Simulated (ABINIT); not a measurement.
An input for ABINIT 10.8.3 (MgO (P6_3/mmc)):

```
acell 3*1.0 Angstrom
rprim 
  3.486377862706 0.000000000024 0.000000000000
  -1.743188931373 3.019291796283 0.000000000000
  0.000000000000 0.000000000000 4.178041220000
ntypat 2
znucl 12 8
natom 4
typat 1 1 2 2
xred 
  0.666666666667 0.333333333333 0.750000000000
  0.333333333333 0.666666666667 0.250000000000
  0.666666666667 0.333333333333 0.250000000000
  0.333333333333 0.666666666667 0.750000000000
pp_dirpath "pseudos"
pseudos "Mg.upf, O.upf"
ecut 38
ngkpt 6 6 6
nshiftk 1
shiftk 0 0 0
kptopt 1
chksymbreak 0
nband 22
occopt 1
tolvrs 1e-10
nstep 60
prtwf 0
indata_prefix "in"
outdata_prefix "out"
tmpdata_prefix "tmp"
```

```sh
OMP_NUM_THREADS=1 mpirun -n 4 abinit run.abi > log
```

**Question.** Estimate wall time and host memory on 4 MPI ranks of Arm Neoverse V2, shared host.

It took 18 s; on shared hardware allow 8.8 s to 35 s. Peak host memory was 0.32 GiB.

[Paths, hosts, dates, memory and timing lines, banners, echoed tables and standing remarks are left out of the program output.]

[Logs are printed without paths, hosts, clocks, repeated set-up lines and the standing remarks that a program may print on its own settings, such as how far it seeks lower states.]

[Runs of the session that timed out or met a known fault of the program may be left out.]

[Hosts, paths, dates, database ids (printed as entryN), source tags and the programs' standing remarks are cut or masked in the printed files.]

[G0W0 gaps are taken among the corrected bands and points alone; a level outside them can change the order at an edge.]

[Where the unnamed code stands beside ABINIT at settings called matched, ABINIT's density can come from a denser mesh and the files from another edition; pairs whose starting gaps differed by over 0.03 eV were left out, so agreement reads better than it is.]
